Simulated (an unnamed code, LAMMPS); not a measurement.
# Elastic response of amorphous Cd12Hg24S36 (72 atoms): runs compared

How stiff is amorphous Cd12Hg24S36 (72 atoms)?

Computed with the unnamed code: Kohn-Sham DFT, PBE, PAW (set soft_1, large core), plane waves.

### 1. The cell as built

The cell holds 72 atoms: 12 Cd, 24 Hg and 36 S. Its edges and angles: a = 12.348 Å, b = 12.348 Å, c = 12.348 Å, α = 90.0°, β = 90.0°, γ = 90.0°. 72 atoms (12 Cd, 24 Hg, 36 S) placed at random at 6.45 g/cm³, melted at 2500 K for 10 ps at fixed volume with the Stillinger-Weber II-VI potential (Zhou et al., Phys. Rev. B 88, 085309 (2013)). Quenched from 2500 K to 100 K at 100 K/ps and fixed volume, held 5 ps, then minimised at fixed cell.

What the set-up can't give: The quench rate of 100 K/ps is many orders above laboratory rates, so the cell is likely richer in defects and strain than a real sample. The starting topology of bonds comes from the classical model, and needn't be the one that DFT or experiment would give. Only the Γ point is sampled. The levels lack spin–orbit coupling, which is large for the heavy elements here.

### 2. The reference run

The reference is a single point at the end of the relaxation.

Every strained cell starts from the geometry of this run, and its atoms are relaxed with the cell held.

Its input, with most atom lines left out:

```yaml
crystal:
  lattice:
    - [13.82166, -0.63644, 0.14943]
    - [-0.63644, 11.71251, 0.40657]
    - [0.14943, 0.40657, 13.65104]
  atoms:
    - { symbol: Cd, position: [0.95305, 0.98741, 0.09905] }
    - { symbol: Cd, position: [0.74555, 0.06915, 0.64668] }
    - { symbol: Cd, position: [0.2469, 0.38625, 0.69927] }
    - { symbol: Cd, position: [0.72653, 0.85542, 0.91223] }
    - { symbol: Cd, position: [0.19054, 0.0746, 0.90298] }
    - { symbol: Cd, position: [0.21924, 0.75139, 0.56667] }
    - { symbol: Cd, position: [0.37234, 0.55835, 0.17018] }
    [... atom lines 8 to 72 left out ...]
kpoints:
  mp_grid: { grid: [1, 1, 1] }
hamiltonian:
  xc: pbe
  pseudopotentials: { kind: paw, core: large, paw: { folder: soft_1 } }
scf:
  occupations: { method: gaussian, width: 0.025 }
output:
  forces: true
  stress: true
  populations: true
  dos:
    method: { smearing: { sigma: 0.08 } }
    de: 0.1
    projected: { site_lists: { Cd: [Cd], Hg: [Hg], S: [S] } }
  eigenvalues: true
  write_density: true
  write_potential: true
  volumetric_format: npy
```

| Quantity | Value |
| --- | --- |
| free energy per atom | -5497.2270 eV/atom |
| r.m.s. force component | 0.00451 eV/Å |
| pressure | -0.01359 GPa |

Filled and empty levels are parted by 0.87 eV (at Γ alone); a semilocal functional tends to put such gaps too low. In a disordered cell it changes from sample to sample, and tail or defect levels can set it.

### 3. The runs

Each row is one run, on 4 threads of Arm Neoverse V1, shared host. The free energy is the program's total, comparable only between runs with the same functional, potentials and atoms.

| run | atoms | outcome | ionic steps, all passes | free energy (eV) | time | host memory (GiB) |
| --- | --- | --- | --- | --- | --- | --- |
| Single point at the start | 72 | converged | - | -395781.752 | 48 s | 2.6 |
| Cell and atoms relaxed | 72 | converged | 47 | -395800.343 | 24 min | 3.0 |
| Single point at the relaxed geometry | 72 | converged | - | -395800.343 | 51 s | 3.0 |
| Volume -3 % | 72 | converged | 5 | -395800.271 | 2.8 min | 2.9 |
| Volume +3 % | 72 | converged | 4 | -395800.275 | 2.2 min | 3.0 |
| Volume -6 % | 72 | converged | 6 | -395800.031 | 2.9 min | 2.8 |
| Volume +6 % | 72 | converged | 24 | -395800.637 | 13 min | 3.1 |
| Volume -10 % | 72 | cut at the time limit | 24 | -395800.441 | 11 min | 2.8 |

In some runs the program notes that potentials were chosen by core size and the SCF threshold is loose for the stress.

### 4. Pressure against volume

Atoms are relaxed at each volume, in the scaled cell.

| volume change (%) | volume (Å³/atom) | energy change (meV/atom) | pressure (GPa) | largest move on relaxing (Å) | bonds | gap (eV) |
| --- | --- | --- | --- | --- | --- | --- |
| -6 | 28.745 | 4.34 | 0.82 | 0.24 | 99 | 0.891 |
| -3 | 29.663 | 1.01 | 0.38 | 0.11 | 99 | 0.886 |
| +0 | 30.580 | 0.00 | -0.01 | - | 99 | 0.87 |
| +3 | 31.497 | 0.95 | -0.35 | 0.10 | 97 | 0.851 |
| +6 | 32.415 | -4.07 | -0.08 | 1.54 | 95 | 1.19 |

### 5. Outcome

The pressure doesn't fall steadily with volume, which points to a change of structure or electronic state along the way, so no single bulk modulus describes it. The count of bonds runs from 95 to 99 over the series, so at some points contacts cross the cutoffs. At +6 % some atom moved by over 0.5 Å on relaxing, so that point may sit in another local minimum. At +6 % the energy lies below that of a less strained cell, so the structure found a lower minimum there. The gap goes from 0.891 eV at the smallest volume to 1.19 eV at the largest, not monotonically (lowest 0.851, highest 1.19 eV), on the run's k-points.

Caveats: Strains are finite and relaxations stop at the force tolerance of the input, which can leave moduli too stiff; they are those of a static cell at zero temperature. Volumes are changed with the cell's shape held, so in an anisotropic solid the modulus lies over the one under free hydrostatic load. The program notes that the SCF threshold of the relaxations is loose for the stress. The cell edges changed by +12, -5 and +11 % with the Γ point alone; in so small a cell a change of shape can follow the discrete levels, so shape, energy gain and any gap at the end may be artefacts of the sampling.

The DFT runs together took 58 min of wall time.

[Logs are printed without paths, hosts, clocks, repeated set-up lines and the standing remarks that a program may print on its own settings, such as how far it seeks lower states.]

[Hosts, paths, dates, database ids (printed as entryN), source tags and the programs' standing remarks are cut or masked in the printed files.]
